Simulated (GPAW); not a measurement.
**Near-edge structure at the F K edge of KAgF3 (Cmmm)**

How do site, polarisation and core hole shape the F K edge of KAgF3 (Cmmm)?

Method: X-ray absorption from dipole matrix elements to empty bands, plane-wave PAW PBE, in GPAW 26.7.0.

### Step 1. The structure

It takes space group Cmmm (No. 65, orthorhombic). Conventional cell: a = 6.186 Å, b = 6.270 Å, c = 4.150 Å, α = 90.00°, β = 90.00°, γ = 90.00°. Nearest to Ag lie 6 F at 2.08 to 2.20 Å. K has 12 F at 3.03 to 3.13 Å nearest. F has 2 Ag at 2.08 Å and 4 K at 3.09 to 3.13 Å nearest. Nearest to F lie 2 Ag at 2.20 Å and 4 K at 3.03 Å. Farther neighbours and most contacts between anions are not listed.

As a file:

```xyz
5
Lattice="3.0930 -3.1350 0.0000 3.0930 3.1350 0.0000 0.0000 0.0000 4.1500" Properties=species:S:1:pos:R:3 pbc="T T T"
Ag    3.0930    0.0000    0.0000
K     0.0000    0.0000    2.0750
F     3.0930    0.0000    2.0750
F     1.5465    1.5675    0.0000
F     1.5465   -1.5675    0.0000
```

### Step 2. The field without a hole

A plain self-consistent run shows whether there is a gap, which decides the set-up of the core-hole run.

scf.py

```python
import numpy as np
from ase import Atoms
from ase.parallel import parprint, paropen
from gpaw import GPAW, PW, FermiDirac, Mixer, MixerDif, setup_paths
from gpaw.test import gen
setup_paths.insert(0, '.')
gen('F', name='nch1s', xcname='PBE', corehole=(1, 0, 0), write_xml=True)
from gpaw.mpi import world
world.barrier()

atoms = Atoms('AgKF3',
    cell=[[3.093, -3.135, 0],
     [3.093, 3.135, 0],
     [0, 0, 4.15]],
    scaled_positions=[[0.5, 0.5, 0],
     [0, 0, 0.5],
     [0.5, 0.5, 0.5],
     [0, 0.5, 0],
     [0.5, 0, 0]],
    pbc=True)
atoms.calc = calc = GPAW(legacy_gpaw=True, mode=PW(500, force_complex_dtype=True), xc='PBE', setups={2: 'nch1s'},
    kpts={'size': (6, 6, 6), 'gamma': True}, occupations=FermiDirac(0.05),
    charge=0, mixer=Mixer(0.1, 5, 50), maxiter=150,
    convergence={'density': 0.0001, 'eigenstates': 1e-6}, txt='scf.txt')
energy = atoms.get_potential_energy() + calc.get_reference_energy()
ef = calc.get_fermi_level()
out = dict(energy=energy, fermi=ef, forces=atoms.get_forces().tolist())
parprint(f'all-electron energy {energy:.4f} eV, Fermi level {ef:.4f} eV')
ev = np.array([[calc.get_eigenvalues(k, s) for k in range(len(calc.get_ibz_k_points()))] for s in range(calc.get_number_of_spins())])
out['homo'], out['lumo'], out['counts'] = ev[ev < ef].max(), ev[ev > ef].min(), sorted(set((ev < ef).sum((0, 2)).tolist()))
out['filled'] = (ev[:, 0] < ef).sum(1).tolist()
import json
with paropen('out.json', 'w') as f:
    json.dump(out, f)
```

Run with:

```bash
$ OMP_NUM_THREADS=1 mpirun -n 4 gpaw python scf.py
```

Numbers of over 12 decimals in the logs are rounded to 6 here.

What it wrote:

```text
Input parameters:
  convergence: {density: 0.0001,
                eigenstates: 1e-06}
  kpts: {gamma: True,
         size: (6, 6, 6)}
  maxiter: 150
  mixer: {backend: pulay,
          beta: 0.1,
          method: separate,
          nmaxold: 5,
          weight: 50}
  mode: {ecut: 500.0,
         force_complex_dtype: True,
         name: pw}
  occupations: {fixmagmom: False,
                name: fermi-dirac,
                width: 0.05}
  setups: {2: nch1s}
  xc: PBE

Initialize ...

[... PAW data sets ...]

Reference energy: -169122.322069  # eV

Spin-paired calculation

[... convergence settings ...]
Symmetries present (total): 8
  [... symmetry matrices ...]

216 k-points: 6 x 6 x 6 Monkhorst-Pack grid + [1/12,1/12,1/12]
52 k-points in the irreducible part of the Brillouin zone
       k-points in crystal coordinates                weights
   0:     0.00000000    0.00000000    0.00000000          1/216
   1:     0.00000000    0.00000000    0.16666667          2/216
   2:     0.00000000    0.00000000    0.33333333          2/216
   3:     0.00000000    0.00000000    0.50000000          1/216
   4:     0.16666667   -0.16666667    0.00000000          2/216
   5:     0.16666667   -0.16666667    0.16666667          4/216
   6:     0.16666667   -0.16666667    0.33333333          4/216
   7:     0.16666667   -0.16666667    0.50000000          2/216
   8:     0.16666667    0.00000000    0.00000000          4/216
   9:     0.16666667    0.00000000    0.16666667          8/216
          ...
  51:     0.50000000    0.50000000    0.50000000          1/216

Wave functions: Plane wave expansion
  Cutoff energy: 500.000 eV
  Number of coefficients (min, max): 2015, 2084
  Pulay-stress correction: 0.000000 eV/Ang^3 (de/decut=0.000000)
  Using FFTW library
  Wavefunction extrapolation:
    Improved wavefunction reuse through dual PAW basis

Occupation numbers: Fermi-Dirac:
  width: 0.0500  # eV

Eigensolver
   Davidson(niter=2)

Densities:
  Coarse grid: 24*24*24 grid
  Fine grid: 48*48*48 grid
  Total Charge: 0.000000

Density mixing:
  Method: separate
  Backend: pulay
  Linear mixing parameter: 0.1
  old densities: 5
  Width of damping distribution: 1.1
  Damping of long wavelength oscillations: 50

[... Hamiltonian set-up ...]
Number of atoms: 5
Number of atomic orbitals: 29
Number of bands in calculation: 29
Number of valence electrons: 47
Bands to converge: occupied

... initialized

Initializing position-dependent things.

Density initialized from atomic densities
Creating initial wave functions:
  29 bands from LCAO basis set

        K      F

            F
               Ag
           F

Atomic positions and initial magnetic moments

Positions:
   0 Ag     3.093000    0.000000    0.000000    ( 0.0000,  0.0000,  0.0000)
   1 K      0.000000    0.000000    2.075000    ( 0.0000,  0.0000,  0.0000)
   2 F      3.093000    0.000000    2.075000    ( 0.0000,  0.0000,  0.0000)
   3 F      1.546500    1.567500    0.000000    ( 0.0000,  0.0000,  0.0000)
   4 F      1.546500   -1.567500    0.000000    ( 0.0000,  0.0000,  0.0000)

Unit cell:
           periodic     x           y           z      points  spacing
  1. axis:    yes    3.093000   -3.135000    0.000000    24     0.1835
  2. axis:    yes    3.093000    3.135000    0.000000    24     0.1835
  3. axis:    yes    0.000000    0.000000    4.150000    24     0.1729

  Lengths:   4.403961   4.403961   4.150000
  Angles:   90.000000  90.000000  90.772764

Effective grid spacing dv^(1/3) = 0.1799

iter:   1   -20.695690
iter:   2   -19.399715   -1.40  -1.31
iter:   3   -18.327421   -0.96  -1.39
iter:   4   -18.301940   -2.63  -1.58
iter:   5   -18.259491   -2.50  -1.75
iter:   6   -18.258856   -2.65  -2.59
iter:   7   -18.254732c  -3.23  -2.56
iter:   8   -18.255543c  -3.61  -2.92
iter:   9   -18.254677c  -3.97  -2.91
iter:  10   -18.254674c  -5.31  -3.55
iter:  11   -18.254643c  -6.01c -3.64
iter:  12   -18.254654c  -6.16c -3.70
iter:  13   -18.254644c  -6.60c -3.82
iter:  14   -18.254629c  -6.75c -3.89
iter:  15   -18.254628c  -7.33c -3.94
iter:  16   -18.254634c  -6.65c -4.08c

Converged after 16 iterations.

Dipole moment: (0.000000, -0.000000, -0.000000) |e|*Ang

Energy contributions relative to reference atoms: (reference = -169122.322069)

Kinetic:        +26.496751
Potential:      -25.100017
External:        +0.000000
XC:             -19.719474
Entropy (-ST):   -0.011253
Local:           +0.073732
SIC:             +0.000000
--------------------------
Free energy:    -18.260261
Extrapolated:   -18.254634

Showing only first 2 kpts
 Kpt  Band  Eigenvalues  Occupancy
  0    21     -0.55561    2.00000
  0    22     -0.09337    2.00000
  0    23     -0.07090    2.00000
  0    24      5.26747    0.00000

  1    21     -0.14976    2.00000
  1    22     -0.06924    2.00000
  1    23      0.64978    2.00000
  1    24      5.75649    0.00000

Fermi level: 2.40578

No gap
No difference between direct/indirect transitions

Forces in eV/Ang:
  0 Ag    0.00000    0.00000    0.00000
  1 K     0.00000    0.00000    0.00000
  2 F    -0.00000    0.00000    0.00000
  3 F     0.00000   -0.00000    0.00000
  4 F    -0.00000    0.00000    0.00000
Scalar-relativistic atomic PBE calculation for F (Fluorine, Z=9)
Core hole in 1s state (1s occupation: 2.0)
300 radial gridpoints.
|------------------------------------------------|
|------------------------------------------------|
[... the atom generator's iteration count ...]

Energy contributions:
-------------------------
Kinetic:      +99.650231
XC:           -10.213739
Potential:   -189.177126
-------------------------
Total:        -99.740635

state      eigenvalue         ekin         rmax
-----------------------------------------------
1s^2.0 :   -24.376589    37.227293        0.114
2s^2.0 :    -1.098729     4.184364        0.764
2p^5.0 :    -0.408283     3.365383        0.707
-----------------------------------------------
(units: Bohr and Hartree)

Generating PAW setup
Kinetic energy of the core from tauc = 74.529793
Cutoffs:
rc(s)=1.200
rc(p)=1.200
rc(d)=1.200
rc(vbar)=1.080
rc(comp)=1.200
rc(nct)=1.200

Kinetic energy of the core states: 74.454586
Charge: 0.0
Core electrons: 2.0
Valence electrons: 7.0
Pseudo-core charge: 0.000368
Shape function alpha=6.944
Pseudo-electron charge 6.025586
state    eigenvalue         norm
--------------------------------
2s(2) :    -1.098729     1.064204
*s    :    -0.098729
2p(5) :    -0.408283     0.779362
*p    :     0.591717
*d    :     0.000000
--------------------------------

Diagonalizing with gridspacing h=0.050

state   all-electron     PAW
-------------------------------
2s:      -1.098729    -1.100423
2p:      -0.408283    -0.410405
*d:                    0.052031
*f:                    0.079032
-------------------------------
all-electron energy -169140.5767 eV, Fermi level 2.4058 eV
```

Run time: 15 s. Hardware: 4 MPI ranks of Intel Xeon Platinum 8488C (Sapphire Rapids), shared host; peak memory 0.21 GiB.

The mesh shows no gap, so the system is treated as a metal and the core electron is put at the Fermi level (neutral cell).

### Step 3. Spectrum without a core hole, F atom 3

Without a hole the spectrum is the empty density of states of the right symmetry on the absorber, weighted by matrix elements. It needs only the small cell and serves as the baseline. The data set with a hole of occupation 0 only carries the core orbital.

The absorber has 2 Ag at 2.08 Å (linear, site symmetry mmm).

xas.py

```python
import numpy as np
from ase import Atoms
from ase.parallel import parprint, paropen
from gpaw import GPAW, PW, FermiDirac, Mixer, MixerDif, setup_paths
from gpaw.test import gen
setup_paths.insert(0, '.')
gen('F', name='nch1s', xcname='PBE', corehole=(1, 0, 0), write_xml=True)
from gpaw.mpi import world
world.barrier()

atoms = Atoms('AgKF3',
    cell=[[3.093, -3.135, 0],
     [3.093, 3.135, 0],
     [0, 0, 4.15]],
    scaled_positions=[[0.5, 0.5, 0],
     [0, 0, 0.5],
     [0.5, 0.5, 0.5],
     [0, 0.5, 0],
     [0.5, 0, 0]],
    pbc=True)
atoms.calc = calc = GPAW(legacy_gpaw=True, mode=PW(500, force_complex_dtype=True), xc='PBE', setups={2: 'nch1s'},
    kpts={'size': (8, 8, 8), 'gamma': True}, occupations=FermiDirac(0.1),
    charge=0, mixer=Mixer(0.1, 5, 50), maxiter=150,
    convergence={'density': 0.0001, 'eigenstates': 1e-6}, txt='scf.txt')
energy = atoms.get_potential_energy() + calc.get_reference_energy()
ef = calc.get_fermi_level()
out = dict(energy=energy, fermi=ef, forces=atoms.get_forces().tolist())
parprint(f'all-electron energy {energy:.4f} eV, Fermi level {ef:.4f} eV')
ev = np.array([[calc.get_eigenvalues(k, s) for k in range(len(calc.get_ibz_k_points()))] for s in range(calc.get_number_of_spins())])
out['homo'], out['lumo'], out['counts'] = ev[ev < ef].max(), ev[ev > ef].min(), sorted(set((ev < ef).sum((0, 2)).tolist()))
out['filled'] = (ev[:, 0] < ef).sum(1).tolist()

from ase.units import Ha
from gpaw.xas import dipole_matrix_elements
nb = int(calc.get_number_of_electrons() / 2) + 51
top, nb = nb, nb + 8 + nb // 12
nscf = calc.fixed_density(kpts={'size': (5, 5, 6), 'gamma': True}, nbands=nb,
    convergence={'bands': top, 'eigenstates': 5e-3}, maxiter=60, txt='nscf.txt')
cell = atoms.cell.array
ops = [cell.T @ U.T @ np.linalg.inv(cell.T) for U in nscf.wfs.kd.symmetry.op_scc]
E = np.arange(-25, 34, 0.1)
fwhm = np.interp(E, [4, 25], [0.9, 3.5])
Y, X, zero, highest = 0, 0, 1e9, 1e9
for spin in range(nscf.get_number_of_spins()):
    wfs = nscf.wfs
    mine = wfs.bd.get_slice()  # this rank's bands
    A = dipole_matrix_elements(wfs.setups[2])
    eps = np.zeros((wfs.kd.nibzkpts, nb))
    d = np.zeros((3, A.shape[1], wfs.kd.nibzkpts, nb), complex)
    for kpt in wfs.kpt_u:
        if kpt.s == spin and 2 in kpt.P_ani:
            eps[kpt.k, mine] = kpt.eps_n * Ha
            d[:, :, kpt.k, mine] = (kpt.weight * wfs.nspins / 2) ** 0.5 * np.inner(A, kpt.P_ani[2])
    world.sum(eps)
    world.sum(d)
    T = np.einsum('amkn,bmkn->abkn', d, d.conj()).real
    T = sum(np.einsum('ai,ijkn,bj->abkn', R, T, R) for R in ops) / len(ops)
    empty = eps > ef
    zero, highest = min(zero, eps[empty].min()), min(highest, eps[:, top - 1].min())
    lines = [(eps, T, empty)] if spin == 0 else lines + [(eps, T, empty)]
for eps, T, empty in lines:
    f = np.einsum('aakn->akn', T).reshape(3, -1)
    x = eps.ravel() - zero
    w = np.interp(x, E, fwhm) / 2.35482
    g = np.exp(-0.5 * ((E[:, None] - x) / w) ** 2) / (w * (2 * np.pi) ** 0.5)
    Y = Y + (f * empty.ravel()) @ g.T
    X = X + (f * ~empty.ravel()) @ g.T
out.update(E=E.round(2).tolist(), xas=Y.tolist(), xes=X.tolist(), zero=zero, valid=highest - zero, nk=len(eps), nb=nb)
for i in range(0, len(E), 10):
    parprint(f'{E[i]:7.2f}', *(f'{v:10.3e}' for v in Y[:, i]))
import json
with paropen('out.json', 'w') as f:
    json.dump(out, f)
```

Run with:

```bash
$ OMP_NUM_THREADS=1 mpirun -n 4 gpaw python xas.py
```

What it wrote:

```text
Input parameters:
  convergence: {density: 0.0001,
                eigenstates: 1e-06}
  kpts: {gamma: True,
         size: (8, 8, 8)}
  maxiter: 150
  mixer: {backend: pulay,
          beta: 0.1,
          method: separate,
          nmaxold: 5,
          weight: 50}
  mode: {ecut: 500.0,
         force_complex_dtype: True,
         name: pw}
  occupations: {fixmagmom: False,
                name: fermi-dirac,
[...]
*p    :     0.591717
*d    :     0.000000
--------------------------------

Diagonalizing with gridspacing h=0.050

state   all-electron     PAW
-------------------------------
2s:      -1.098729    -1.100423
2p:      -0.408283    -0.410405
*d:                    0.052031
*f:                    0.079032
-------------------------------
all-electron energy -169140.5734 eV, Fermi level 2.3512 eV
[...]
32.00  4.204e-05  4.427e-05  6.360e-05
  33.00  3.827e-05  3.981e-05  7.743e-05
[key lines of the parts left out:]
Converged after 14 iterations.
Dipole moment: (0.000000, -0.000000, -0.000000) |e|*Ang
Free energy:    -18.273838
Fermi level: 2.35121
```

It took 33 s on 4 MPI ranks; peak memory 0.31 GiB; 2.2 min of CPU time.

The F K spectrum, F atom 3, no core hole (energy from the lowest empty level; intensity scaled to a mean of 1 over the first 20 eV; polarised curves are means over the symmetry-equivalent atoms):

| E (eV) | isotropic | ε ∥ x | ε ∥ y | ε ∥ z |
| --- | --- | --- | --- | --- |
| -2.0 | 0.00 | 0.00 | 0.00 | 0.00 |
| -1.0 | 0.01 | 0.00 | 0.00 | 0.04 |
| 0.0 | 1.58 | 0.01 | 0.01 | 4.71 |
| 1.0 | 0.85 | 0.00 | 0.00 | 2.55 |
| 2.0 | 0.00 | 0.00 | 0.00 | 0.01 |
| 3.0 | 0.03 | 0.01 | 0.01 | 0.05 |
| 4.0 | 0.17 | 0.09 | 0.09 | 0.32 |
| 5.0 | 0.54 | 0.23 | 0.24 | 1.15 |
| 6.0 | 0.99 | 0.35 | 0.35 | 2.28 |
| 7.0 | 1.33 | 1.19 | 1.22 | 1.59 |
| 8.0 | 1.75 | 2.00 | 2.12 | 1.11 |
| 9.0 | 2.13 | 2.19 | 2.04 | 2.16 |
| 10.0 | 1.57 | 1.23 | 1.12 | 2.35 |
| 11.0 | 1.28 | 1.18 | 1.14 | 1.50 |
| 12.0 | 1.24 | 1.13 | 1.13 | 1.46 |
| 13.0 | 1.24 | 0.79 | 0.77 | 2.15 |
| 14.0 | 0.91 | 0.43 | 0.42 | 1.89 |
| 15.0 | 0.58 | 0.29 | 0.31 | 1.16 |
| 16.0 | 0.54 | 0.45 | 0.50 | 0.67 |
| 17.0 | 0.79 | 0.92 | 1.03 | 0.43 |
| 18.0 | 1.13 | 1.44 | 1.55 | 0.41 |
| 19.0 | 1.26 | 1.63 | 1.65 | 0.51 |
| 20.0 | 1.07 | 1.37 | 1.30 | 0.53 |
| 21.0 | 0.76 | 0.95 | 0.88 | 0.44 |
| 22.0 | 0.55 | 0.67 | 0.64 | 0.36 |
| 23.0 | 0.53 | 0.61 | 0.60 | 0.39 |
| 24.0 | 0.64 | 0.72 | 0.70 | 0.51 |
| 25.0 | 0.81 | 0.91 | 0.87 | 0.65 |
| 26.0 | 0.96 | 1.09 | 1.04 | 0.76 |
| 27.0 | 1.05 | 1.20 | 1.15 | 0.82 |
| 28.0 | 1.08 | 1.22 | 1.20 | 0.81 |
| 29.0 | 1.09 | 1.22 | 1.24 | 0.81 |
| 30.0 | 1.13 | 1.22 | 1.28 | 0.90 |
| 31.0 | 1.20 | 1.18 | 1.24 | 1.18 |
| 32.0 | 1.27 | 1.07 | 1.13 | 1.62 |

Main maxima below 24 eV (height): 0.4 eV (2.24), 8.9 eV (2.13), 12.6 eV (1.27) and 18.9 eV (1.26). A K edge sees empty p states on the absorber.

The same matrix elements for filled bands give the F K emission of F atom 3 (ground-state approximation; energy from the lowest empty level, largest value 1):

```
E (eV)  emission
-24.00      0.00
-23.25      0.00
-22.50      0.00
-21.75      0.00
-21.00      0.00
-20.25      0.00
-19.50      0.00
-18.75      0.00
-18.00      0.00
-17.25      0.00
-16.50      0.00
-15.75      0.00
-15.00      0.00
-14.25      0.00
-13.50      0.00
-12.75      0.00
-12.00      0.00
-11.25      0.00
-10.50      0.00
 -9.75      0.00
 -9.00      0.00
 -8.25      0.00
 -7.50      0.10
 -6.75      0.37
 -6.00      0.37
 -5.25      0.87
 -4.50      0.81
 -3.75      0.76
 -3.00      0.68
 -2.25      0.45
 -1.50      0.32
 -0.75      0.10
  0.00      0.04
  0.75      0.00
  1.50      0.00
  2.25      0.00
  3.00      0.00
```

Emission maxima: -6.8 eV (0.38), -5.0 eV (1.00), -3.4 eV (0.84) and -2.0 eV (0.49).

(Part 1 of 4 ends here.)

[Banner, clock and machine lines of the logs are left out without a mark of their own.]

[Logs are printed without paths, hosts, clocks, repeated set-up lines and the standing remarks that a program may print on its own settings, such as how far it seeks lower states.]

[Hosts, paths, dates, database ids (printed as entryN), source tags and the programs' standing remarks are cut or masked in the printed files.]

[Lists of maxima count a maximum above −3 eV only where it reaches 4 % of the highest in the window and stands out from its surroundings by 2 % of it (1.5 % where it reaches 55 %); shoulders and weaker maxima are passed over, and of the rest the first, up to two pre-edge ones and the few strongest are named.]
